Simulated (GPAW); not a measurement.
# Energy-loss spectra of K2S at finite momentum

What would EELS show for K2S at finite q?

Method: DFT, PBE, plane-wave PAW (GPAW data sets), scalar-relativistic, RPA, finite momentum transfer, in GPAW 26.7.0.

**1. Starting point**

The structure is cubic, space group Fm-3m (No. 225). The conventional cell has a = 7.391 Å, b = 7.391 Å, c = 7.391 Å, α = 90.00°, β = 90.00°, γ = 90.00°. K has 4 S at 3.20 Å nearest. Nearest to S lie 8 K at 3.20 Å. Farther neighbours and most contacts between anions are not listed.

**2. Ground state**

The self-consistent density comes first; it also tells whether there is a gap, which decides the occupations and the need for a Drude term.

This step: DFT, PBE, plane-wave PAW (GPAW data sets), scalar-relativistic, ground state (GPAW 26.7.0).

The input, gs.py:

```python
from ase import Atoms
from ase.dft.bandgap import bandgap
from gpaw import GPAW, PW, FermiDirac

atoms = Atoms(['K', 'K', 'S'],
              cell=[[0.000000000000, 3.695500000000, 3.695500000000],
                    [3.695500000000, 0.000000000000, 3.695500000000],
                    [3.695500000000, 3.695500000000, 0.000000000000]],
              scaled_positions=[[0.750000000000, 0.750000000000, 0.750000000000],
                                [0.250000000000, 0.250000000000, 0.250000000000],
                                [0.000000000000, 0.000000000000, 0.000000000000]],
              pbc=[True, True, True])
atoms.calc = GPAW(mode=PW(500), xc='PBE', kpts={'size': (5, 5, 5), 'gamma': True},
                  occupations=FermiDirac(0.05), maxiter=150, txt='gs.txt')
print('energy (eV)', atoms.get_potential_energy())
print('Fermi level (eV)', atoms.calc.get_fermi_level())
print('valence electrons', atoms.calc.get_number_of_electrons())
print('gap (eV)', bandgap(atoms.calc, output=None)[0])
print('direct gap (eV)', bandgap(atoms.calc, direct=True, output=None)[0])
atoms.calc.write('gs.gpw')
```

Launch:

```
$ OMP_NUM_THREADS=1 python gs.py
```

Numbers of over 12 decimals in the logs are rounded to 6 here.

The log of the run:

```text
__  _  _
 | _ |_)|_||  |
 |__||  | ||/\| - 26.7.0

Versions:
  Python: 3.12.14
  ASE:    3.29.0
  Numpy:  2.5.5
  Scipy:  1.18.1
  Libxc:  7.0.0

Input parameters:
  mode=PW(ecut=500.0),
  kpts=MonkhorstPack(size=(5, 5, 5), gamma=True),
  maxiter=150,
  occupations=Occupations(name='fermi-dirac', width=0.05, fixmagmom=False),
  xc=XC(name='PBE')

Diagonalizing LCAO Hamiltonian
Converting LCAO to pw mode

[...]
|         12 |         3.819 |     0.000 |
|         13 |         8.889 |     0.000 |

Gap: 2.407 eV
Transition (v -> c):
  (s=0, k=6, n=11, [0.40, 0.40, -0.20]) -> (s=0, k=0, n=12, [0.00, 0.00, 0.00])
Direct/indirect transitions are different
Direct gap: 2.595 eV
Transition at: (s=0, k=0, n=11, [0.00, 0.00, 0.00])

--- standard output ---
energy (eV) -9.755826
Fermi level (eV) 2.718549
valence electrons 24.0
gap (eV) 2.407495
direct gap (eV) 2.595035
[key lines of the parts left out:]
Converged in 9 steps
Free energy:      -9.755826
dipole moment: (-23.677156, -23.677156, -23.677156)  # |e|*Ang
```

The job ended after 6.9 s (1 thread of Arm Neoverse V2, shared host; peak memory 0.15 GiB).

Read-outs, printed or worked out from the files:

| Property | Result |
| --- | --- |
| energy | -9.756 eV |
| Fermi energy | 2.719 eV |
| gap on the k-mesh | 2.407 eV |
| direct gap on the mesh | 2.595 eV |
| electrons | 24 |

There is a gap, 2.41 eV on this mesh (points off the mesh can give less).

**3. Bands for the response**

At the fixed density, many empty bands are solved on the mesh of the response, since the spectrum sums over them.

This step: DFT, PBE, plane-wave PAW (GPAW data sets), scalar-relativistic, bands at fixed density (GPAW 26.7.0).

The input, nscf.py:

```python
from ase.dft.bandgap import bandgap
from gpaw import GPAW, FermiDirac

calc = GPAW('gs.gpw').fixed_density(kpts={'size': (8, 8, 8), 'gamma': True}, nbands=66, convergence={'bands': 60},
                                    occupations=FermiDirac(0.001), txt='nscf.txt')
print('gap (eV)', bandgap(calc, output=None)[0])
print('direct gap (eV)', bandgap(calc, direct=True, output=None)[0])
print('top band over the Fermi level (eV)', min(calc.get_eigenvalues(kpt=k)[59] for k in range(len(calc.get_ibz_k_points()))) - calc.get_fermi_level())
calc.write('full.gpw', mode='all')
```

Launch:

```
$ OMP_NUM_THREADS=1 python nscf.py
```

The log of the run:

```text
Diagonalizing LCAO Hamiltonian
Converting LCAO to pw mode
convergence criteria:
- Maximum integral of absolute [eigenst]ate change: 4e-08 eV^2 / valence electron
maximum number of iterations: 150

SCF iterations
|iter     |      energy | eigst |  dens |
|iter:   1||             | +3.81 |       |
|iter:   2||             | +2.54 |       |
|iter:   3||             | +1.37 |       |
[...]
|iter:  12||             | -6.71 |       |
|iter:  13||             | -7.13 |       |
|iter:  14||             | -7.40c|       |
SCF steps: 14
  __  _  _
 | _ |_)|_||  |
 |__||  | ||/\| - 26.7.0

Versions:
  Python: 3.12.14
  ASE:    3.29.0
  Numpy:  2.5.5
  Scipy:  1.18.1
  Libxc:  7.0.0

Input parameters:
  mode=PW(ecut=500.0),
  convergence={'bands': 60},
  gpts=array([27, 27, 27]),
  kpts=MonkhorstPack(size=(8, 8, 8), gamma=True),
  maxiter=150,
  nbands=66,
  occupations=Occupations(name='fermi-dirac', width=0.001, fixmagmom=False),
  parallel={},
  xc=XC(name='PBE')

--- standard output ---
gap (eV) 2.398175
direct gap (eV) 2.595035
top band over the Fermi level (eV) 26.309690
```

It took 1.8 min on 1 thread; peak memory 0.25 GiB.

Numbers from this step:

- gap on the k-mesh: 2.398 eV

**4. Loss at finite momentum**

At finite momentum transfer the loss function −Im 1/ε shows plasmons and single-particle transitions.

This step: DFT, PBE, plane-wave PAW (GPAW data sets), scalar-relativistic, RPA, finite momentum transfer (GPAW 26.7.0).

The input, eels.py:

```python
import numpy as np
from gpaw.response.df import DielectricFunction

df = DielectricFunction('full.gpw', frequencies={'type': 'nonlinear', 'domega0': 0.03, 'omega2': 8},
                        ecut=60,
                        eta=0.1,
                        nbands=60,
                        txt='df.txt')
for i, q_c in enumerate([[0.1250000000, 0.0000000000, 0.0000000000], [0.2500000000, 0.0000000000, 0.0000000000], [0.5000000000, 0.0000000000, 0.0000000000]]):
    df.get_eels_spectrum(xc='RPA', q_c=np.array(q_c), filename=f'eels_{i}.csv')
```

Launch:

```
$ OMP_NUM_THREADS=1 python eels.py
```

The log of the run:

```text
Using integrator: PointIntegrator
NonLinearFrequencyDescriptor(from 0.000 to 60.499 eV, 489 points)
Nonperiodic BCs:  [False False False]
Using integrator: PointIntegrator
NonLinearFrequencyDescriptor(from 0.000 to 60.499 eV, 489 points)
Nonperiodic BCs:  [False False False]

Calculating chi0 body with:
    Ground state adapter containing:
    Number of spins: 1
    Number of kpoints: 512
    Number of irreducible kpoints: 29
    Number of completely occupied states: 12
    Number of partially occupied states: 12

    Linear response parametrization:
    q_c: [0.125, 0.0, 0.0]
    Number of frequency points: 489
    Planewave cutoff: 60.0
    Number of bands: 60
    Number of planewaves: 113
    Broadening (eta): 0.1

Integrating chi0 body.

Symmetries of q_c:
    Direct symmetries (Uq -> q): 6
    Indirect symmetries (TUq -> q): 0
In total 6 allowed symmetries.

120 groups of equivalent kpoints. 76.5625% reduction.

Integral kind: spectral function
```

Run time: 68 s. Hardware: 1 thread; peak memory 0.48 GiB.

This step gave:

```
centre of weight of the strongest loss peak in the window : 10.12 eV
```

The loss function −Im 1/ε(q,E) has structure finer than the step of the table below, so its rows give means over 1 eV, whole bins alone (the curve runs from 0 to 26.3 eV). Peaks (eV: height): q = 0.18 Å⁻¹ 6.9: 0.546, 10.2: 1.43, 12.1: 0.544, 16.0: 0.704, 19.0: 0.575, 21.3: 0.711, 23.6: 0.981; q = 0.37 Å⁻¹ 4.6: 0.302, 6.9: 0.444, 10.2: 1.14, 16.0: 0.679, 19.0: 0.548, 21.3: 0.660, 23.6: 0.989; q = 0.74 Å⁻¹ 4.7: 0.267, 10.2: 0.567, 11.9: 0.362, 15.9: 0.518, 18.9: 0.460, 21.5: 0.603, 23.4: 0.825.

The momentum lies along (-0.58, 0.58, 0.58); shown as far as the bands summed reach, 26 eV. Loss function −Im 1/ε(q,E) against energy loss; means over each step:

```csv
energy loss (eV),q = 0.18 Å⁻¹,q = 0.37 Å⁻¹,q = 0.74 Å⁻¹
1,0.00160,0.00145,0.00103
2,0.00495,0.00410,0.00263
3,0.0463,0.0351,0.0139
4,0.142,0.134,0.0834
5,0.147,0.149,0.148
6,0.248,0.240,0.185
7,0.388,0.349,0.251
8,0.293,0.293,0.273
9,0.416,0.440,0.367
10,1.13,0.978,0.530
11,0.428,0.377,0.273
12,0.450,0.434,0.331
13,0.413,0.397,0.338
14,0.383,0.370,0.304
15,0.441,0.440,0.437
16,0.540,0.525,0.466
17,0.372,0.358,0.310
18,0.305,0.311,0.306
19,0.508,0.494,0.438
20,0.420,0.407,0.389
21,0.551,0.518,0.457
22,0.509,0.495,0.446
23,0.451,0.452,0.456
24,0.474,0.492,0.465
25,0.357,0.371,0.394
```

**5. Results**

```json
{
 "centre of weight of the strongest loss peak in the window (loss at finite momentum, q = 0.18 per Å)": "10.1 eV"
}
```

In words: At q = 0.18 Å⁻¹ the loss function has distinct maxima near 10.3 eV, 16.0 eV, 21.4 eV and 23.6 eV. Heights and fine structure depend on the k-mesh and the broadening typed. The window ends at 26 eV, and stronger loss can lie above it. Excitons are missing, and the PBE gap shifts the onset of loss.

[Machine, clock and banner lines and Python warnings are left out of the logs.]

[Logs are printed without paths, hosts, clocks, repeated set-up lines and the standing remarks that a program may print on its own settings, such as how far it seeks lower states.]

[Hosts, paths, dates, database ids (printed as entryN), source tags and the programs' standing remarks are cut or masked in the printed files.]
